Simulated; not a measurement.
## Grüneisen parameters and expansion of Mg3Sb2 (P-3m1)

Wanted: mode Grüneisen parameters of Mg3Sb2 and a free-energy fit over volumes.

Calculated with an electronic-structure code; DFT LDA, scalar-relativistic, plane waves, PAW; PAW set soft_1.

The database entry behind the starting cell differs from later determinations by our own check (about 0.5 % long), so it need not match the best structure at ambient conditions.

## 1. Starting point

The structure is trigonal, space group P-3m1 (No. 164). Conventional cell: a = 4.582 Å, b = 4.582 Å, c = 7.244 Å, α = 90.00°, β = 90.00°, γ = 120.00°. Nearest to Mg lie 4 Sb at 2.82 to 2.86 Å. Mg has 6 Sb at 3.15 Å nearest. Sb has 7 Mg at 2.82 to 3.15 Å nearest. Farther neighbours are not listed.

## 2. A first coarse run

Before spending time, one coarse run tells the gap and the pressure of the starting cell.

input.yaml

```yaml
crystal:
  lattice:
    - [4.582, 0.0, 0.0]
    - [-2.291, 3.9681284001, 0.0]
    - [0.0, 0.0, 7.244]
  atoms:
    - { symbol: Mg, position: [0.3333333333, 0.6666666667, 0.63] }
    - { symbol: Mg, position: [0.6666666667, 0.3333333333, 0.37] }
    - { symbol: Mg, position: [0.0, 0.0, 0.0] }
    - { symbol: Sb, position: [0.3333333333, 0.6666666667, 0.235] }
    - { symbol: Sb, position: [0.6666666667, 0.3333333333, 0.765] }
kpoints:
  mp_grid: { grid: [6, 6, 4] }
hamiltonian:
  xc: lda
  pseudopotentials: { kind: paw, paw: { folder: soft_1 }, xc_functional: pbe }
scf:
  occupations: { method: gaussian, width: 0.1 }
  lower_state_search: "off"
output:
  forces: true
  stress: true
  eigenvalues: true
```

The run is started by

```
$ dft run input.yaml --threads 8 --pin off --max-ram 16384MiB --backend cpu --events-out ev --progress --plain --runs-dir out
```

Numbers of over 12 decimals in the logs are rounded to 6 here.

Log:

```text
Engine: dft, aarch64-unknown-linux-gnu
Pseudopotentials: kind: paw
Pseudopotential: Mg, paw, valence charge 10, recommended cutoff 420 eV (normal), soft_1/Mg.paw
Pseudopotential: Sb, paw, valence charge 15, recommended cutoff 420 eV (normal), soft_1/Sb.paw
Functional definition: SPW92
  exchange = slater_x
  correlation = pw_c
Crystal: 5 atoms, lattice volume = 131.710 Å³
Basis set: ecut = 420 eV, 2599 PW (Γ)
Bands: 36, of which v1, the nominal top of the filled ones, is band 30 counted from 1 (29 counted from 0)
Symmetry: 12 space group operations
Space group: P-3m1 (ITA 164), of the structure as read, at distance tolerance 5.1e-5 Å
k-points: 24 of 144
Non-local potential: Mg, projectors of the file, l = 0: 3, l = 1: 2, l = 2: 1
Non-local potential: Sb, projectors of the file, l = 0: 2, l = 1: 2, l = 2: 2, l = 3: 1
PAW form: soft (Blöchl's): semilocal exchange-correlation on the pseudo side does not see the compensation charge
PAW frozen core: Mg, regenerated for the run's functional, and the local potential with it (the file was generated under x = pbe(κ = 0.804, μ = 0.219515), c = pbe(β = 0.066725))
PAW frozen core: Sb, regenerated for the run's functional, and the local potential with it (the file was generated under x = pbe(κ = 0.804, μ = 0.219515), c = pbe(β = 0.066725))
PAW one-centre angular grid: Mg, 110 points (default); XC on 64 Gauss nodes
PAW one-centre angular grid: Sb, 590 points (default); XC on 64 Gauss nodes
Initial density: superposition of atomic densities (chi_scale 0.1, normalization cell, long waves kept (reshape's long-wave potential 0.05 eV rms))
Initial wavefunctions: pseudopotential atomic-orbital guess
Functional: x = slater, c = lda
SCF iter   1: F=—  HF=-18378.777468 eV  |F-HF|=—  |Δ(HF+E_count)|=         —  Δρ=2.73e-2  dr2=1.31e0  ethr=3.10e-3  ⟨swp⟩=7.9  Hψ=4117  notcnv=0
preconditioner: auto → Resta (q_TF=auto, 2.393 Å⁻¹)  ε∞=4.2  [insulator: Δε(μ)=0.321 eV  Ē_g=7.200 eV  σ=0.100 eV  W_gap=0.98  n_scr=34 (ndim 8)  ℏωp=12.9 eV  f_vac=0.003  D(μ)=0.02/eV (n_scr^D=0)  ε∞_Penn≈4.2]
SCF iter   2: F=—  HF=-18378.528021 eV  |F-HF|=—  |Δ(HF+E_count)|=   2.49e-1  Δρ=1.39e-2  dr2=2.51e-1  ethr=2.18e-3  ⟨swp⟩=4.0  Hψ=1635  notcnv=0  defer=34
SCF iter   3: F=—  HF=-18378.519397 eV  |F-HF|=—  |Δ(HF+E_count)|=   8.62e-3  Δρ=4.15e-3  dr2=2.63e-2  ethr=4.19e-4  ⟨swp⟩=2.3  Hψ=1120  notcnv=0  defer=34
SCF iter   4: F=—  HF=-18378.518847 eV  |F-HF|=—  |Δ(HF+E_count)|=   5.50e-4  Δρ=5.76e-4  dr2=6.26e-4  ethr=4.39e-5  ⟨swp⟩=2.0  Hψ=982  notcnv=0  defer=34
SCF iter   5: F=—  HF=-18378.519005 eV  |F-HF|=—  |Δ(HF+E_count)|=   1.58e-4  Δρ=1.39e-4  dr2=4.65e-5  ethr=1.04e-6  ⟨swp⟩=2.0  Hψ=1201  notcnv=0  defer=10
automatic band count: iteration 5 solves 35 bands in place of 36: the levels show a gap, and the empty bands left out lie too high to hold charge; the band table lists the bands solved (type scf.n_extra_bands for more)
SCF iter   6: F=—  HF=-18378.519010 eV  |F-HF|=—  |Δ(HF+E_count)|=   5.15e-6  Δρ=4.36e-5  dr2=3.93e-6  ethr=7.75e-8  ⟨swp⟩=2.0  Hψ=1491  notcnv=0  defer=10
SCF iter   7: F=—  HF=-18378.519011 eV  |F-HF|=—  |Δ(HF+E_count)|=   3.19e-7  Δρ=1.10e-5  dr2=1.96e-7  ethr=6.54e-9  ⟨swp⟩=2.0  Hψ=1550  notcnv=0  defer=10
SCF iter   8: F=-18378.519011 eV  HF=-18378.519011 eV  |F-HF|=5.19e-9  |Δ(HF+E_count)|=   4.41e-8  Δρ=2.34e-6  dr2=7.84e-9  ethr=1.67e-10  ⟨swp⟩=8.8  Hψ=3635  notcnv=0
SCF 1 converged in 8 iterations: F = -18378.519011 eV  dr2 = 7.84e-9
  greatest PAW one-centre occupation: 1.000 electrons in one spin orbital (limit 2), on the Mg atom at site 1 (counted from 0), in its partial waves of l = 0
SCF converged after 8 iterations
Free energy (F): -18378.519011 eV
Harris-Foulkes:  -18378.519011 eV  (|F-HF|=5.19e-9)
Internal energy: -18378.518813 eV  (E = F + TS)
E sigma→0 (E₀):  -18378.518912 eV
Entropy (-TS):   -0.000198 eV (-0.040 meV/atom)
Fermi energy:    7.125473 eV
--- Per-component energies (eV) ---
  E_band       = -1438.019712
  E_kinetic    = 542.088919
  E_local      = -8606.942216  (includes V_loc(G=0)·N_el)
  E_nonlocal   = 1378.779084
  E_hartree    = 3199.315291
  E_xc         = -275.146491
  E_vxc        = -284.133783  (∫ρ·V_xc dr)
  E_paw        = -9637.752065  (= ΣΔE_a)
  E_vpaw       = -866.435619  (= ΣTr[D̂ρ^β])
  E_aug_tail   = -0.000170  (compensation charges beyond the density's cutoff)
  E_ewald      = -4980.430225
  E_core_change = 1.569060  (= ΣΔE_core)
  E_smearing   = -0.000198  (= −TS)
  E_closure    = -0.000000  (closes the sum)
  Σ components = -18378.519011   (vs F -18378.519011, Δ=0.00e0)
--- Forces (eV/Å), atoms counted from 1 ---
  atom   1  Mg    -0.00000000    -0.00000000     0.14963212
  atom   2  Mg    -0.00000000     0.00000000    -0.14963212
  atom   3  Mg     0.00000000    -0.00000000     0.00000000
  atom   4  Sb    -0.00000000     0.00000000    -0.34447696
  atom   5  Sb     0.00000000    -0.00000000     0.34447696
  max |Σ_I F_I| component: 3.70e-17 eV/Å
--- Stress (GPa, compression-positive) ---
       -2.207700      -0.000000      -0.000000
        0.000000      -2.207700       0.000000
       -0.000000       0.000000      -1.475024
  P = ⅓ Tr σ = -1.9635 GPa (-19.635 kbar)
--- Band table (eV; the first three rows and the last of 24) ---
  k-point 0: bands = [... 26 lower, 5.9910, 6.6959, 6.6959, 7.0051, 8.0191, 8.2749, 10.1681, 10.1681, ... 1 higher]
  k-point 1: bands = [... 26 lower, 6.0809, 6.0809, 6.5964, 6.5964, 8.4297, 8.8658, 9.9621, 9.9621, ... 1 higher]
  k-point 2: bands = [... 26 lower, 6.2486, 6.2486, 6.4172, 6.4172, 8.8270, 8.8658, 9.8578, 9.8578, ... 1 higher]
  k-point 23: bands = [... 26 lower, 3.2112, 3.7330, 6.0738, 6.0738, 8.9335, 8.9335, 9.4337, 9.6667, ... 1 higher]
```

It took 1.6 s on 8 threads of Arm Neoverse V1, shared host; peak memory 0.51 GiB.

The column dr2 measures how far the density is from self-consistency, as an energy; F and HF (Harris–Foulkes) agree once it is small.

Numbers from this step:

```yaml
pressure: -1.963 GPa
volume_per_atom: 26.34 Å³/atom
gap_on_the_k_mesh: 0.2634 eV
```

Force by atom:

```csv
atom,x (eV/Å),y (eV/Å),z (eV/Å),size
Mg1,0.000,0.000,0.150,0.150
Mg2,0.000,0.000,-0.150,0.150
Mg3,0.000,0.000,0.000,0.000
Sb4,0.000,0.000,-0.344,0.344
Sb5,0.000,0.000,0.344,0.344
```

The start is under -2.0 GPa at this level and looks like an insulator or semiconductor on this mesh.

## 3. Relaxation

The vibrations must be taken about the equilibrium of this functional, not about the starting cell, so the structure is relaxed.

input.yaml, as its differences from that of step 2:

```diff
@@ -12,3 +12,3 @@
 kpoints:
-  mp_grid: { grid: [6, 6, 4] }
+  mp_grid: { grid: [9, 9, 6] }
 hamiltonian:
@@ -17,3 +17,3 @@
 scf:
-  occupations: { method: gaussian, width: 0.1 }
+  occupations: { method: gaussian, width: 0.01 }
   lower_state_search: "off"
@@ -23 +23,6 @@
   eigenvalues: true
+relax:
+  adjacent_minimum: "off"
+  f_tol: 0.005
+  max_steps: 80
+  cell: { stress_tol: 0.05 }
```

Log:

```text
[...]
Crystal: 5 atoms, lattice volume = 131.710 Å³
Basis set: ecut = 420 eV, 2599 PW (Γ)
Bands: 36, of which v1, the nominal top of the filled ones, is band 30 counted from 1 (29 counted from 0)
Symmetry: 12 space group operations
[...]
k-points: 62 of 486
[...]
SCF iter   1: F=—  HF=-18378.790158 eV  |F-HF|=—  |Δ(HF+E_count)|=         —  Δρ=2.72e-2  dr2=1.30e0  ethr=3.10e-3  ⟨swp⟩=8.2  Hψ=10746  notcnv=0
[...]
SCF iter   8: F=-18378.532102 eV  HF=-18378.532102 eV  |F-HF|=2.45e-9  |Δ(HF+E_count)|=   4.12e-8  Δρ=1.88e-6  dr2=5.21e-9  ethr=1.67e-10  ⟨swp⟩=11.5  Hψ=10322  notcnv=0
SCF 1 converged in 8 iterations: F = -18378.532102 eV  dr2 = 5.21e-9
[...]
relax step   1: F+E_penalty+E_count = -18378.53210217 eV  Δ(F+E_penalty+E_count) = +0.000e0 eV  max|allowed force component| = 3.464e-1 eV/Å  Δτ_max = 0.0000 Å  P = -1.961 GPa  Ω = 131.710 Å³  (8 SCF iters, dr2 threshold 1.00e-7 eV, accepted)
Crystal: 5 atoms, lattice volume = 123.519 Å³
Basis set: ecut = 420 eV, 2429 PW (Γ)
[...]
iter 1 solved again at ethr=3.18e-5 eV; its pass at ethr=3.10e-3 eV (dr2=1.91e-2 eV) is discarded
[...]
SCF iter   6: F=-18378.594645 eV  HF=-18378.594645 eV  |F-HF|=5.56e-8  |Δ(HF+E_count)|=   1.57e-7  Δρ=6.79e-6  dr2=5.68e-8  ethr=8.33e-10  ⟨swp⟩=7.1  Hψ=10474  notcnv=0
SCF 2 converged in 6 iterations: F = -18378.594645 eV  dr2 = 5.68e-8
[...]
relax step   2: F+E_penalty+E_count = -18378.59464458 eV  Δ(F+E_penalty+E_count) = -6.254e-2 eV  max|allowed force component| = 2.657e-1 eV/Å  Δτ_max = 0.1202 Å  P = +0.262 GPa  Ω = 123.519 Å³  energy of the carried Pulay correction = +5.966e-4 eV  (6 SCF iters, dr2 threshold 5.00e-7 eV, accepted)
Crystal: 5 atoms, lattice volume = 124.937 Å³
[...]
SCF iter   6: F=-18378.607171 eV  HF=-18378.607171 eV  |F-HF|=2.17e-8  |Δ(HF+E_count)|=   3.76e-7  Δρ=5.16e-6  dr2=5.29e-8  ethr=8.33e-10  ⟨swp⟩=6.2  Hψ=9344  notcnv=0
SCF 3 converged in 6 iterations: F = -18378.607171 eV  dr2 = 5.29e-8
relax step   3: F+E_penalty+E_count = -18378.60717120 eV  Δ(F+E_penalty+E_count) = -1.253e-2 eV  max|allowed force component| = 1.554e-2 eV/Å  Δτ_max = 0.0460 Å  P = -0.078 GPa  Ω = 124.937 Å³  energy of the carried Pulay correction = +4.906e-4 eV  (6 SCF iters, dr2 threshold 5.00e-7 eV, accepted)
[...]
relax step   4: F+E_penalty+E_count = -18378.60732601 eV  Δ(F+E_penalty+E_count) = -1.548e-4 eV  max|allowed force component| = 3.686e-3 eV/Å  Δτ_max = 0.0034 Å  P = -0.016 GPa  Ω = 124.756 Å³  energy of the carried Pulay correction = +5.041e-4 eV  (4 SCF iters, dr2 threshold 3.25e-8 eV, accepted)
[...]
SCF iter   5: F=-18378.606842 eV  HF=-18378.606842 eV  |F-HF|=0.00e0  |Δ(HF+E_count)|=  3.64e-11  Δρ=1.29e-7  dr2=3.28e-11  ethr=1.00e-12  ⟨swp⟩=5.0  Hψ=8615  notcnv=0
SCF 5 converged in 5 iterations: F = -18378.606842 eV  dr2 = 3.28e-11
relax step   5: F+E_penalty+E_count = -18378.60684222 eV  Δ(F+E_penalty+E_count) = +4.838e-4 eV  max|allowed force component| = 3.696e-3 eV/Å  Δτ_max = 0.0000 Å  P = -0.017 GPa  Ω = 124.756 Å³  stress off target by 1.81e-2 GPa  SCF on the basis re-selected at this cell (its energy is not comparable with the rows above)  (5 SCF iters)
basis re-selected at this cell: Δ(F+E_penalty+E_count) = +4.838e-4 eV, ΔP = -0.001 GPa vs the last step (what re-selecting the basis moved, of the pressure what is left beyond the Pulay correction that the steps carried, after the strain that the cell walked since its last selection, with what the two solves' SCF thresholds leave and, on support functions, any second-order correction that the steps lacked; it is no measure of the basis error at this ecutwfc). The dense FFT grid was sized anew with the basis: this SCF ran on 32×32×48 points, the steps before it on 32×32×50, so part of this shift can come from that change (see relax.cell in the input reference). [rest of the remark cut]
SCF converged after 5 iterations
Free energy (F): -18378.606842 eV
[...]
Internal energy: -18378.606842 eV  (E = F + TS)
E sigma→0 (E₀):  -18378.606842 eV
Fermi energy:    7.786607 eV
[...]
--- Forces (eV/Å), atoms counted from 1 ---
  atom   1  Mg     0.00000000     0.00000000     0.00369586
  atom   2  Mg     0.00000000    -0.00000000    -0.00369586
  atom   3  Mg     0.00000000     0.00000000     0.00000000
  atom   4  Sb     0.00000000    -0.00000000     0.00193604
  atom   5  Sb    -0.00000000     0.00000000    -0.00193604
  max |Σ_I F_I| component: 1.85e-17 eV/Å
--- Stress (GPa, compression-positive) ---
       -0.018097      -0.000000      -0.000000
        0.000000      -0.018097      -0.000000
       -0.000000      -0.000000      -0.013476
  P = ⅓ Tr σ = -0.0166 GPa (-0.166 kbar)
--- Band table (eV; the first three rows and the last of 62) ---
  k-point 0: bands = [... 26 lower, 6.5722, 7.3071, 7.3071, 7.7292, 8.9256, 8.9670, 10.8111, 10.8111, ... 2 higher]
  k-point 1: bands = [... 26 lower, 6.6177, 6.9335, 7.2565, 7.2565, 9.0408, 9.4806, 10.6707, 10.6707, ... 2 higher]
  k-point 2: bands = [... 26 lower, 6.7455, 6.7455, 7.1171, 7.1171, 9.2607, 9.8043, 10.5044, 10.5044, ... 2 higher]
  k-point 61: bands = [... 26 lower, 3.5365, 4.2451, 6.6946, 6.6946, 9.5035, 9.5035, 10.2250, 10.3556, ... 2 higher]
--- Relaxed structure (4 steps of the walk, 4 accepted, 1 SCFs on fresh bases) ---
  F+E_penalty+E_count = -18378.60684222 eV   max|allowed force component| = 3.696e-3 eV/Å   (the final SCF, on the basis selected at the relaxed cell)
  cell:  # Å, volume = 124.7563 Å³
    - [4.499230, 0, -2.0964332704172088e-17]
    - [-2.249615, 3.896448, 1.0482166352086041e-17]
    - [-3.314396030331596e-17, 0, 7.116319]
  atoms:
    - { symbol: Mg, position: [0.333333, 0.666667, 0.632146] }
    - { symbol: Mg, position: [0.666667, 0.333333, 0.367854] }
    - { symbol: Mg, position: [0, 0, 0.0] }
    - { symbol: Sb, position: [0.333333, 0.666667, 0.224540] }
    - { symbol: Sb, position: [0.666667, 0.333333, 0.775460] }
```

Elapsed: 10 s, on 8 threads; peak memory 0.65 GiB; 78 s of CPU time.

Step by step:

```csv
step,energy less that of the first step (eV),largest force component (eV/Å),pressure (GPa),volume (Å³)
1,0.0000,0.3464,-1.96,131.71
2,-0.0625,0.2657,0.26,123.52
3,-0.0751,0.0155,-0.08,124.94
4,-0.0752,0.0037,-0.02,124.76
5*,-0.0747,0.0037,-0.02,124.76
```

Relaxation steps marked * repeat the geometry before them on a plane-wave basis chosen anew for their cell, so energy and pressure can jump there.

The run keeps the 12 symmetry operations that it works with, so distortions that break them were not tested.

```csv
"conventional cell, symmetrised",before,after,change
a (Å),4.582,4.499,-1.8 %
b (Å),4.582,4.499,-1.8 %
c (Å),7.244,7.116,-1.8 %
volume (Å³/atom),26.34,24.95,-5.3 %
```

The atoms that moved most (Å, as changes of fractional coordinates times the final cell):

```csv
atom,dx,dy,dz,length
Sb5,0.000,0.000,0.074,0.074
Sb4,0.000,0.000,-0.074,0.074
Mg1,0.000,0.000,0.015,0.015
Mg2,0.000,0.000,-0.015,0.015
```

Final coordinates:

```xyz
5
Lattice="4.4992 0.0000 0.0000 -2.2496 3.8964 0.0000 0.0000 0.0000 7.1163" Properties=species:S:1:pos:R:3 pbc="T T T"
Mg    0.0000    2.5976    4.4986
Mg    2.2496    1.2988    2.6178
Mg    0.0000    0.0000    0.0000
Sb    0.0000    2.5976    1.5979
Sb    2.2496    1.2988    5.5184
```

This step gave:

```yaml
pressure: -0.01656 GPa
gap_on_the_k_mesh: 0.1164 eV
volume_per_atom: 24.95 Å³/atom
```

The relaxation ends with a largest force component of 0.0037 eV/Å and a pressure of -0.02 GPa.

## 4. Relaxing to small residual forces and stress

The relaxation is repeated with tighter thresholds on force and stress, since phonons are sensitive to what is left; a change of mesh or smearing in the input moves the cell too.

input.yaml, the sections that differ from step 3:

```yaml
crystal:
  lattice:
    - [4.4992300268, 0.0, 0.0]
    - [-2.2496150134, 3.8964475007, 0.0]
    - [0.0, 0.0, 7.1163185141]
  atoms:
    - { symbol: Mg, position: [0.3333333333, 0.6666666667, 0.6321458428] }
    - { symbol: Mg, position: [0.6666666667, 0.3333333333, 0.3678541572] }
    - { symbol: Mg, position: [0.0, 0.0, 0.0] }
    - { symbol: Sb, position: [0.3333333333, 0.6666666667, 0.2245401751] }
    - { symbol: Sb, position: [0.6666666667, 0.3333333333, 0.7754598249] }
kpoints:
  mp_grid: { grid: [10, 10, 6] }
relax:
  adjacent_minimum: "off"
  f_tol: 0.001
  max_steps: 60
  cell: { stress_tol: 0.01 }
# hamiltonian, scf, output: as in step 3
```

Log:

```text
[...]
Crystal: 5 atoms, lattice volume = 124.756 Å³
Basis set: ecut = 420 eV, 2429 PW (Γ)
Bands: 36, of which v1, the nominal top of the filled ones, is band 30 counted from 1 (29 counted from 0)
Symmetry: 12 space group operations
[...]
k-points: 72 of 600
[...]
cell:  # Å, volume = 124.7125 Å³
    - [4.498618, 0.0, 0.0]
    - [-2.249309, 3.895917, 0]
    - [0.0, 0, 7.115757]
  atoms:
    - { symbol: Mg, position: [0.333333, 0.666667, 0.632270] }
    - { symbol: Mg, position: [0.666667, 0.333333, 0.367730] }
    - { symbol: Mg, position: [0, 0, 0] }
    - { symbol: Sb, position: [0.333333, 0.666667, 0.224603] }
    - { symbol: Sb, position: [0.666667, 0.333333, 0.775397] }
[key lines of the parts left out:]
SCF converged after 8 iterations
Free energy (F): -18378.607443 eV
Fermi energy:    7.790462 eV
P = ⅓ Tr σ = 0.0047 GPa (0.047 kbar)
```

Wall time 7.3 s (8 threads); peak memory 0.65 GiB.

Little changed from the start: no atom moved by 0.005 Å and no cell edge by 0.1 %.

Numbers from this step:

```
pressure          : 0.004708 GPa
gap on the k-mesh : 0.1153 eV
volume per atom   : 24.94 Å³/atom
```

The residual pressure is 0.0047 GPa, small enough for phonons.

[end of part 1 of 4]

[Logs are printed without paths, hosts, clocks, repeated set-up lines and the standing remarks that a program may print on its own settings, such as how far it seeks lower states.]

[Hosts, paths, dates, database ids (printed as entryN), source tags and the programs' standing remarks are cut or masked in the printed files.]

[A step with changed settings may run another functional than the one named; its input shows which.]

[Of the runs on displaced cells, only some may be shown.]
